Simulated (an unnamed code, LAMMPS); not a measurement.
**Localised basis functions on glassy B2O3 (100 atoms)**

Wanted: errors and times of a linear-scaling basis for glassy B2O3 (100 atoms). A setting counts as converged where the r.m.s. difference of forces stays under 1 % of the r.m.s. force.

Program: the unnamed code. Level of theory: Kohn-Sham DFT, LDA, PAW (set soft_2), plane waves. Results are calculated unless marked as measured.

Measured values to set the calculation against. In-situ synchrotron X-ray diffraction of B2O3 glass under compression gave the average B-O distance from the total correlation function, which stays virtually unchanged from ambient pressure up to 5 GPa (“Nature of Structural Transformations in the B2O3 Glass under High   Pressure”, 2008, arxiv:0805.1828): nearest B–O distance 1.35 Å.

## (1) Set-up

The cell holds 100 atoms: 40 B and 60 O. Its edges and angles: a = 10.477 Å, b = 10.477 Å, c = 10.477 Å, α = 90.0°, β = 90.0°, γ = 90.0°. 100 atoms (40 B, 60 O) placed at random at 1.93 g/cm³, melted at 3000 K for 20 ps at fixed volume with the Buckingham and Coulomb pair potential of Guillot and Sator (Geochim. Cosmochim. Acta 71, 1249 (2007)) with the boron terms of Wang et al. (J. Non-Cryst. Solids 498, 294 (2018)). Quenched from 3000 K to 300 K at 100 K/ps and fixed volume, held 10 ps at zero pressure.

Limits known from the start: The quench rate of 100 K/ps is orders of magnitude faster than experiment, which tends to freeze in extra defects. The starting topology of bonds comes from the classical model, and needn't be the one that DFT or experiment would give. The Brillouin zone is sampled at Γ only, in a cell whose shortest periodic width is 10 Å.

## (2) How the cell was made

A classical potential makes the cell, at a small fraction of what the same run would cost in DFT.

This step: classical MD, Buckingham and Coulomb pair potential of Guillot and Sator (Geochim. Cosmochim. Acta 71, 1249 (2007)) with the boron terms of Wang et al. (J. Non-Cryst. Solids 498, 294 (2018)) (LAMMPS 22 Jul 2025 - Update 4).

Input file in.lmp:

```
# melt-quench of B40O60
units metal
atom_style charge
boundary p p p
region box block 0 10.6132 0 10.6132 0 10.6132
create_box 2 box
mass 1 10.8100   # B
mass 2 15.9990   # O
create_atoms 1 random 40 655784 NULL overlap 1.5 maxtry 2000
create_atoms 2 random 60 655791 NULL overlap 1.5 maxtry 2000
pair_style buck/coul/long 9.0
pair_coeff * * 0.0 1.0 0.0
pair_coeff 1 2 206941.81 0.124 35.0018   # B-O
pair_coeff 2 2 9022.79 0.265 85.0921   # O-O
pair_coeff 1 1 484.40 0.35 0.0   # B-B
set type 1 charge 1.4175
set type 2 charge -0.945
kspace_style pppm 1.0e-4
neigh_modify delay 0 every 1 check yes
thermo_style custom step time temp pe press density
thermo_modify norm yes
timestep 0.001
thermo 100
min_style cg
minimize 1e-4 1e-4 200 2000
reset_timestep 0
velocity all create 3000 655785 mom yes dist gaussian
fix lim all nve/limit 0.05
fix lan all langevin 3000 3000 0.1 655786 zero yes
thermo 500
run 1000 post no
unfix lim
unfix lan
thermo 3333
fix md all nvt temp 3000 3000 0.1
run 20000 post no
unfix md
thermo 2700
fix md all nvt temp 3000 300 0.1
run 27000 post no
unfix md
thermo 3333
fix md all npt temp 300 300 0.1 iso 0 0 1
run 10000 post no
unfix md
write_dump all custom glass.dump id type xs ys zs modify sort id
```

Command:

```console
$ lmp -in in.lmp -log none -nocite
```

What it wrote:

```text
LAMMPS (22 Jul 2025 - Update 4)
Created orthogonal box = (0 0 0) to (10.6132 10.6132 10.6132)
Created 40 atoms
Created 60 atoms
PPPM initialization ...
  G vector (1/distance) = 0.32803024
  grid = 9 9 9
  estimated relative force accuracy = 5.9885268e-05
   Step          Time           Temp          PotEng         Press         Density
         0   0              0              1.756931       1274995.3      1.9339949
       100   0.1            0             -11.625117     -19130.702      1.9339949
       108   0.108          0             -11.644898     -30436.83       1.9339949
Minimization stats:
  Stopping criterion = energy tolerance
  Energy initial, next-to-last, final =
      1.75693097325773  -11.6439406519018  -11.6448976747102
  Force two-norm initial, final = 408.78102 3.6187958
  Iterations, force evaluations = 108 175
[... 7 lines left out ...]
      3333   3.333          3088.7761     -11.407785      53749.61       1.9339949
      6666   6.666          3642.851      -11.492882      23999.973      1.9339949
      9999   9.999          2842.0563     -11.40274      -7490.8813      1.9339949
     13332   13.332         3542.3649     -11.401419      1888.7881      1.9339949
     16665   16.665         2896.0936     -11.427837      61934.46       1.9339949
[... 2 lines left out ...]
   Step          Time           Temp          PotEng         Press         Density
[... 12 lines left out ...]
   Step          Time           Temp          PotEng         Press         Density
[... 1 line left out ...]
     49995   49.995         328.86652     -11.855418      7771.3596      1.9989662
     53328   53.328         309.89449     -11.857197      14707.231      2.0159777
     56661   56.661         316.8076      -11.858822      6256.4975      1.9957316
     58000   58             279.16987     -11.852139      12239.467      2.0102389
```

## (3) Plane-wave single point

The first run fixes the reference, at a cutoff of 420 eV.

Input file input.yaml:

```yaml
crystal:
  lattice:
    - [10.47729, 0.0, 0.0]
    - [0.0, 10.47729, 0.0]
    - [0.0, 0.0, 10.47729]
  atoms:
    - { symbol: B, position: [0.15652, 0.05839, 0.33407] }
    - { symbol: B, position: [0.42348, 0.09804, 0.61579] }
    - { symbol: B, position: [0.82651, 0.78944, 0.29125] }
    - { symbol: B, position: [0.73743, 0.01776, 0.22718] }
    - { symbol: B, position: [0.23695, 0.07675, 0.94461] }
    - { symbol: B, position: [0.55712, 0.89185, 0.44308] }
    - { symbol: B, position: [0.26115, 0.49213, 0.37993] }
    - { symbol: B, position: [0.21374, 0.34532, 0.03236] }
    - { symbol: B, position: [0.66566, 0.58392, 0.00986] }
    - { symbol: B, position: [0.14921, 0.16968, 0.72548] }
    - { symbol: B, position: [0.70331, 0.92709, 0.64961] }
    - { symbol: B, position: [0.97183, 0.39518, 0.02401] }
    - { symbol: B, position: [0.19949, 0.72661, 0.47822] }
    - { symbol: B, position: [0.4185, 0.25592, 0.15972] }
    - { symbol: B, position: [0.22707, 0.5878, 0.15939] }
    - { symbol: B, position: [0.84656, 0.57294, 0.61274] }
    - { symbol: B, position: [0.27016, 0.53401, 0.85254] }
    - { symbol: B, position: [0.7991, 0.44055, 0.39268] }
    - { symbol: B, position: [0.9311, 0.86791, 0.96942] }
    - { symbol: B, position: [0.1346, 0.75634, 0.83491] }
    - { symbol: B, position: [0.21537, 0.26106, 0.49892] }
    - { symbol: B, position: [0.44503, 0.10063, 0.36689] }
    - { symbol: B, position: [0.58985, 0.34463, 0.00251] }
    - { symbol: B, position: [0.7249, 0.77846, 0.84756] }
    - { symbol: B, position: [0.0445, 0.02663, 0.12092] }
    - { symbol: B, position: [0.6788, 0.04933, 0.97982] }
    - { symbol: B, position: [0.79398, 0.13247, 0.78128] }
    - { symbol: B, position: [0.53286, 0.27361, 0.76783] }
    - { symbol: B, position: [0.4755, 0.50348, 0.68453] }
    - { symbol: B, position: [0.4045, 0.74486, 0.07568] }
    - { symbol: B, position: [0.61224, 0.54821, 0.25332] }
    - { symbol: B, position: [0.84691, 0.18745, 0.4055] }
    - { symbol: B, position: [0.50166, 0.63545, 0.45704] }
    - { symbol: B, position: [0.37956, 0.91565, 0.27608] }
    - { symbol: B, position: [0.964, 0.04479, 0.59585] }
    - { symbol: B, position: [0.27711, 0.88293, 0.65921] }
    - { symbol: B, position: [0.86227, 0.37931, 0.78375] }
    - { symbol: B, position: [0.97472, 0.61138, 0.16717] }
    - { symbol: B, position: [0.94409, 0.78436, 0.5255] }
    - { symbol: B, position: [0.46021, 0.93029, 0.92887] }
    - { symbol: O, position: [0.20667, 0.84591, 0.76788] }
    - { symbol: O, position: [0.49053, 0.57851, 0.5764] }
    - { symbol: O, position: [0.30135, 0.26743, 0.0997] }
    - { symbol: O, position: [0.43995, 0.16978, 0.25925] }
    - { symbol: O, position: [0.06923, 0.74389, 0.46632] }
    - { symbol: O, position: [0.15707, 0.04897, 0.04814] }
    - { symbol: O, position: [0.93961, 0.49867, 0.10195] }
    - { symbol: O, position: [0.50164, 0.16137, 0.70511] }
    - { symbol: O, position: [0.90452, 0.68853, 0.62144] }
    - { symbol: O, position: [0.03225, 0.80322, 0.9135] }
    - { symbol: O, position: [0.83774, 0.49077, 0.71464] }
    - { symbol: O, position: [0.48711, 0.96937, 0.35129] }
    - { symbol: O, position: [0.24316, 0.38074, 0.44844] }
    - { symbol: O, position: [0.69012, 0.67406, 0.9185] }
    - { symbol: O, position: [0.51428, 0.33, 0.10824] }
    - { symbol: O, position: [0.80999, 0.52312, 0.49625] }
    - { symbol: O, position: [0.96297, 0.91353, 0.57907] }
    - { symbol: O, position: [0.17709, 0.62881, 0.84058] }
    - { symbol: O, position: [0.84852, 0.79322, 0.42475] }
    - { symbol: O, position: [0.8236, 0.2564, 0.7413] }
    - { symbol: O, position: [0.25562, 0.61079, 0.43455] }
    - { symbol: O, position: [0.08223, 0.3329, 0.06159] }
    - { symbol: O, position: [0.52235, 0.76581, 0.44134] }
    - { symbol: O, position: [0.77557, 0.11723, 0.91615] }
    - { symbol: O, position: [0.66654, 0.45084, 0.98307] }
    - { symbol: O, position: [0.05148, 0.05228, 0.25163] }
    - { symbol: O, position: [0.57751, 0.98813, 0.92132] }
    - { symbol: O, position: [0.25178, 0.43449, 0.94113] }
    - { symbol: O, position: [0.35186, 0.01089, 0.93561] }
    - { symbol: O, position: [0.39451, 0.82161, 0.18765] }
    - { symbol: O, position: [0.17409, 0.16407, 0.41798] }
    - { symbol: O, position: [0.26301, 0.97166, 0.31145] }
    - { symbol: O, position: [0.52158, 0.56343, 0.34772] }
    - { symbol: O, position: [0.19082, 0.16055, 0.84998] }
    - { symbol: O, position: [0.77901, 0.10632, 0.31318] }
    - { symbol: O, position: [0.54365, 0.38924, 0.7008] }
    - { symbol: O, position: [0.81165, 0.8584, 0.90579] }
    - { symbol: O, position: [0.72284, 0.48081, 0.2942] }
    [... 16 atom lines left out ...]
    - { symbol: O, position: [0.42034, 0.13079, 0.48944] }
    - { symbol: O, position: [0.25123, 0.48812, 0.247] }
    - { symbol: O, position: [0.91855, 0.37632, 0.904] }
    - { symbol: O, position: [0.04451, 0.09389, 0.69345] }
    - { symbol: O, position: [0.68329, 0.82097, 0.72896] }
    - { symbol: O, position: [0.27224, 0.81461, 0.54461] }
kpoints:
  mp_grid: { grid: [1, 1, 1] }
hamiltonian:
  xc: lda
scf:
  occupations: { method: fermi_dirac, width: 0.025 }
output:
  forces: true
  stress: true
  populations: true
  dos:
    method: { smearing: { sigma: 0.08 } }
    de: 0.1
    projected: { site_lists: { B: [B], O: [O] } }
  eigenvalues: true
  write_density: true
  write_potential: true
  volumetric_format: npy
```

Command:

```console
$ dft run input.yaml --threads 8 --pin off --max-ram 15872MiB --backend cpu --events-out ev --progress --plain --runs-dir out
```

What it wrote:

```text
Engine: dft, x86_64-unknown-linux-gnu
Pseudopotentials: kind: paw
Pseudopotential: B, paw, valence charge 3, recommended cutoff 420 eV (normal), B.paw
Pseudopotential: O, paw, valence charge 6, recommended cutoff 420 eV (normal), O.paw
[... 3 lines on functional and potentials left out ...]
Crystal: 100 atoms, lattice volume = 1150.130 Å³
Basis set: ecut = 420 eV, 22575 PW (Γ)
Bands: 340, of which v1, the nominal top of the filled ones, is band 240 counted from 1 (239 counted from 0)
Symmetry: 1 space group operations
Space group: P1 (ITA 1), of the structure as read, at distance tolerance 1.0e-4 Å
k-points: 1
[... 7 lines on functional and potentials left out ...]
Initial density: superposition of atomic densities (neutral atoms: chi_scale 0, normalization atom), corrected by the library's trained network
Initial wavefunctions: pseudopotential atomic-orbital guess
Functional: x = slater, c = lda
SCF iter   1: F=—  HF=-39376.914477 eV  |F-HF|=—  |Δ(HF+E_count)|=         —  Δρ=1.45e-2  dr2=2.21e0  ethr=1.77e-3  ⟨swp⟩=6.0  Hψ=1481  notcnv=0  defer=63
preconditioner: auto → Resta (q_TF=auto, 2.359 Å⁻¹)  ε∞=3.2  [insulator: Δε(μ)=3.281 eV  Ē_g=16.269 eV  σ=0.025 eV  W_gap=1.00  n_scr=250 (ndim 8)  ℏωp=24.0 eV  f_vac=0.177  D(μ)=0.00/eV (n_scr^D=0)  ε∞_Penn≈3.2]
SCF iter   2: F=—  HF=-39376.311072 eV  |F-HF|=—  |Δ(HF+E_count)|=   6.03e-1  Δρ=4.29e-3  dr2=1.17e-1  ethr=4.60e-4  ⟨swp⟩=2.0  Hψ=575  notcnv=0  defer=96
SCF iter   3: F=—  HF=-39376.281559 eV  |F-HF|=—  |Δ(HF+E_count)|=   2.95e-2  Δρ=1.96e-3  dr2=4.42e-2  ethr=2.44e-5  ⟨swp⟩=3.0  Hψ=404  notcnv=0  defer=96
SCF iter   4: F=—  HF=-39376.268620 eV  |F-HF|=—  |Δ(HF+E_count)|=   1.29e-2  Δρ=5.81e-4  dr2=3.62e-3  ethr=9.20e-6  ⟨swp⟩=2.0  Hψ=428  notcnv=0  defer=96
SCF iter   5: F=—  HF=-39376.268159 eV  |F-HF|=—  |Δ(HF+E_count)|=   4.61e-4  Δρ=2.28e-4  dr2=6.51e-4  ethr=7.53e-7  ⟨swp⟩=2.0  Hψ=484  notcnv=0  defer=96
SCF iter   6: F=—  HF=-39376.268253 eV  |F-HF|=—  |Δ(HF+E_count)|=   9.44e-5  Δρ=6.94e-5  dr2=6.57e-5  ethr=1.36e-7  ⟨swp⟩=2.0  Hψ=426  notcnv=0  defer=96
SCF iter   7: F=—  HF=-39376.269980 eV  |F-HF|=—  |Δ(HF+E_count)|=   1.73e-3  Δρ=3.47e-5  dr2=1.28e-5  ethr=1.37e-8  ⟨swp⟩=2.0  Hψ=580  notcnv=0  defer=96
SCF iter   8: F=—  HF=-39376.269982 eV  |F-HF|=—  |Δ(HF+E_count)|=   2.05e-6  Δρ=8.84e-6  dr2=1.17e-6  ethr=2.67e-9  ⟨swp⟩=2.0  Hψ=484  notcnv=0  defer=96
SCF iter   9: F=—  HF=-39376.269983 eV  |F-HF|=—  |Δ(HF+E_count)|=   1.09e-6  Δρ=5.78e-6  dr2=3.35e-7  ethr=2.43e-10  ⟨swp⟩=3.0  Hψ=487  notcnv=0  defer=96
SCF iter  10: F=-39376.269983 eV  HF=-39376.269983 eV  |F-HF|=2.16e-8  |Δ(HF+E_count)|=   2.78e-8  Δρ=1.49e-6  dr2=3.47e-8  ethr=2.08e-11  ⟨swp⟩=23.0  Hψ=3202  notcnv=0
SCF 1 converged in 10 iterations: F = -39376.269983 eV  dr2 = 3.47e-8
  greatest PAW one-centre occupation: 0.856 electrons in one spin orbital (limit 2), on the O atom at site 94 (counted from 0), in its partial waves of l = 0
SCF converged after 10 iterations
Free energy (F): -39376.269983 eV
Harris-Foulkes:  -39376.269983 eV  (|F-HF|=2.16e-8)
Internal energy: -39376.269983 eV  (E = F + TS)
E sigma→0 (E₀):  -39376.269983 eV
Fermi energy:    3.719642 eV
--- Per-component energies (eV) ---
  E_band       = -3152.017200
  E_kinetic    = 12345.717581
  E_local      = -34275.675583  (includes V_loc(G=0)·N_el)
  E_nonlocal   = 3487.461706
  E_hartree    = 12329.420400
  E_xc         = -5514.917288
  E_vxc        = -6969.180629  (∫ρ·V_xc dr)
  E_paw        = -11788.987696  (= ΣΔE_a)
  E_vpaw       = -2399.343602  (= ΣTr[D̂ρ^β])
  E_aug_tail   = 0.156686  (compensation charges beyond the density's cutoff)
  E_ewald      = -15967.094448
  E_core_change = 7.648661  (= ΣΔE_core)
  E_smearing   = -0.000000  (= −TS)
  E_closure    = -0.000000  (closes the sum)
  Σ components = -39376.269983   (vs F -39376.269983, Δ=0.00e0)
--- Forces (eV/Å), atoms counted from 1 ---
  atom   1  B      1.02154096     1.71529918    -0.75003766
  atom   2  B     -0.20635318    -0.79776869     2.10585748
  atom   3  B      1.60997611     0.70682289     3.27885163
  atom   4  B      0.49317260    -0.76713630    -0.96960663
  atom   5  B     -0.89659350    -1.08759811    -0.30745545
  atom   6  B      0.33152165    -2.95967196     2.11452502
  atom   7  B     -2.16437844     0.08759940    -0.86404937
  atom   8  B     -0.77335894     0.47519948    -0.25518016
  atom   9  B     -0.77182201    -1.73166419     0.66883393
  atom  10  B     -0.84032658    -1.49238330    -1.04657578
  atom  11  B      0.14718418     0.28998048     2.11708828
  atom  12  B      1.11111226     1.98527899    -1.13007841
  atom  13  B     -3.01766751    -0.80776810     0.87285433
  atom  14  B     -0.64303977     0.74269679    -1.67244512
[...]
atom  99  O     -0.36203540    -0.02938478    -0.62071703
  atom 100  O      0.56374798     0.17793064     0.92011977
  max |Σ_I F_I| component: 1.60e-4 eV/Å
--- Stress (GPa, compression-positive) ---
      -12.323766      -0.979056      -0.225946
       -0.979056     -16.893890       1.493361
       -0.225946       1.493361     -16.998390
  P = ⅓ Tr σ = -15.4053 GPa (-154.053 kbar)
--- Band table (eV) ---
  k-point 0: bands = ["-21.5285", "-19.3678", "-19.1080", "-18.9218", [... 324 levels ...], "12.7440", "12.7643", "12.8326", "12.8766", "12.9335", "13.0358", "13.0771", "13.1618", "13.2171", "13.2571", "13.3280", "13.3875"]
--- Löwdin populations: 100 sites ---
  site symbol       q [e]
     0      B      2.3245
     1      B      2.3579
     2      B      2.3901
[...]
99      O      6.3761
  spilling = 0.008805 (of n_electrons = 480.000000)
```

Run time: 3.2 s. Hardware: 8 threads of AMD EPYC 9R45, shared host; peak memory 1.4 GiB.

In the SCF lines HF is the Harris–Foulkes energy and dr2 the Hartree energy of the density residual, in eV; the loop may stop once dr2 is under the threshold and the program's other checks hold. Hψ counts applications of the Hamiltonian.

The run gave:

* free energy: -39376.2700 eV
* free energy per atom: -393.7627 eV/atom
* SCF cycles: 10
* pressure: -15.41 GPa
* r.m.s. force component: 0.9668 eV/Å
* longest force: 3.721 eV/Å
* Fermi energy: 3.72 eV
* gap (highest filled to lowest empty level): 3.039 eV
* spilling of the projection: 0.008805

Neighbours are counted within 1.83 Å (O-B).

Length of the force by element and coordination:

| element | coordination | atoms | mean length of the force (eV/Å) | spread | least | most |
| --- | --- | --- | --- | --- | --- | --- |
| B | all | 40 | 1.92 | 0.805 | 0.157 | 3.72 |
| B | 3 | 39 | 1.94 | 0.808 | 0.157 | 3.72 |
| B | 4 | 1 | 1.27 | 0 | 1.27 | 1.27 |
| O | all | 60 | 1.20 | 0.587 | 0.186 | 2.55 |
| O | 2 | 59 | 1.21 | 0.589 | 0.186 | 2.55 |
| O | 3 | 1 | 0.744 | 0 | 0.744 | 0.744 |

Löwdin charges by element and coordination (they lack the spilled electrons, 0.042 e an atom on average):

| element | coordination | atoms | mean charge (e) | spread | least | most |
| --- | --- | --- | --- | --- | --- | --- |
| B | all | 40 | 0.643 | 0.0251 | 0.568 | 0.694 |
| B | 3 | 39 | 0.645 | 0.0223 | 0.582 | 0.694 |
| B | 4 | 1 | 0.568 | 0 | 0.568 | 0.568 |
| O | all | 60 | -0.358 | 0.0254 | -0.420 | -0.251 |
| O | 2 | 59 | -0.360 | 0.0214 | -0.420 | -0.310 |
| O | 3 | 1 | -0.251 | 0 | -0.251 | -0.251 |

States in the cell by windows of 1 eV, zero at the Fermi level; the larger projections on atomic orbitals stand beside the total:

| from (eV) | to (eV) | total | O p | B p | B s |
| --- | --- | --- | --- | --- | --- |
| -18 | -14 | 0.0 | 0.0 | 0.0 | 0.0 |
| -14 | -13 | 4.0 | 2.8 | 0.4 | 0.7 |
| -13 | -12 | 10.9 | 7.8 | 0.8 | 2.1 |
| -12 | -11 | 25.5 | 18.0 | 2.8 | 4.1 |
| -11 | -10 | 27.2 | 18.8 | 5.3 | 2.4 |
| -10 | -9 | 42.4 | 28.7 | 11.7 | 1.1 |
| -9 | -8 | 11.9 | 8.2 | 3.3 | 0.2 |
| -8 | -7 | 18.3 | 12.5 | 5.1 | 0.1 |
| -7 | -6 | 34.0 | 25.1 | 7.7 | 0.1 |
| -6 | -5 | 44.3 | 36.9 | 5.6 | 0.1 |
| -5 | -4 | 61.6 | 56.6 | 3.1 | 0.1 |
| -4 | -3 | 57.6 | 55.1 | 1.3 | 0.1 |
| -3 | -2 | 18.4 | 17.7 | 0.4 | 0.0 |
| -2 | -1 | 4.1 | 3.9 | 0.2 | 0.0 |
| -1 | 1 | 0.0 | 0.0 | 0.0 | 0.0 |
| 1 | 2 | 4.0 | 0.7 | 3.1 | 0.1 |
| 2 | 3 | 18.2 | 2.7 | 12.4 | 1.6 |
| 3 | 4 | 21.0 | 4.1 | 13.8 | 1.3 |
| 4 | 5 | 30.8 | 5.8 | 17.0 | 3.2 |

The curve was stored every 0.10 eV, coarse against its broadening of 0.08 eV, so these counts are rough.

Between -26 and -18 eV lie 120 more states.

The levels nearest the highest filled one (over half full), pooled over k-points and spins:

| level less the highest filled one (eV) | occupation |
| --- | --- |
| -1.09 | 2 |
| -0.807 | 2 |
| -0.668 | 2 |
| -0.564 | 2 |
| -0.367 | 2 |
| 0 | 2 |
| 3.04 | 0 |
| 3.33 | 0 |
| 3.68 | 0 |
| 3.79 | 0 |
| 3.96 | 0 |
| 4.04 | 0 |

Valence density in the bc plane at fractional x = 0.256, with atoms of B and O within 0.2 Å of it. It is the smooth field of the valence electrons, not physical close to the nuclei.

Ten steps, logarithmic in the rise over the least value, from '0' (0.0 e/Å³) to '9' (6.6 e/Å³), each cell a mean:
```
45443211235799642111000000013
45444321124899753321100000023
34455532113577654543211111112
12356642001244445554322333211
01234431000012344443223566421
11123321000001223222113677531
22112233210000111100013566533
32112466531000000000012455444
33113578641000000000013455444
21112467631000000000135776433
10001345433321001122357997421
00012344456653223554457886310
00123444578985346887545553200
11234443469986568997533221112
43234432246765456876321101345
85322211112345554443100012589
86311100001247874211000013699
64210000000269986311000012478
32100001111258986432100001234
10000123331235665443210000011
11101257753212334564310000000
12211368864321124665320000001
23321246765432223455310000001
34432123445565422233210000012
```
Columns run along b (10.5 Å), rows up along c (10.5 Å). Atoms in or near the plane, at fractional coordinates: B at (0.08, 0.94), B at (0.49, 0.38), B at (0.53, 0.85), O at (0.38, 0.45), O at (0.61, 0.43), O at (0.43, 0.94), O at (0.97, 0.31), O at (0.49, 0.25), O at (0.81, 0.54).

[end of part 1 of 2]

[Logs are printed without paths, hosts, clocks, repeated set-up lines and the standing remarks that a program may print on its own settings, such as how far it seeks lower states.]

[Hosts, paths, dates, database ids (printed as entryN), source tags and the programs' standing remarks are cut or masked in the printed files.]
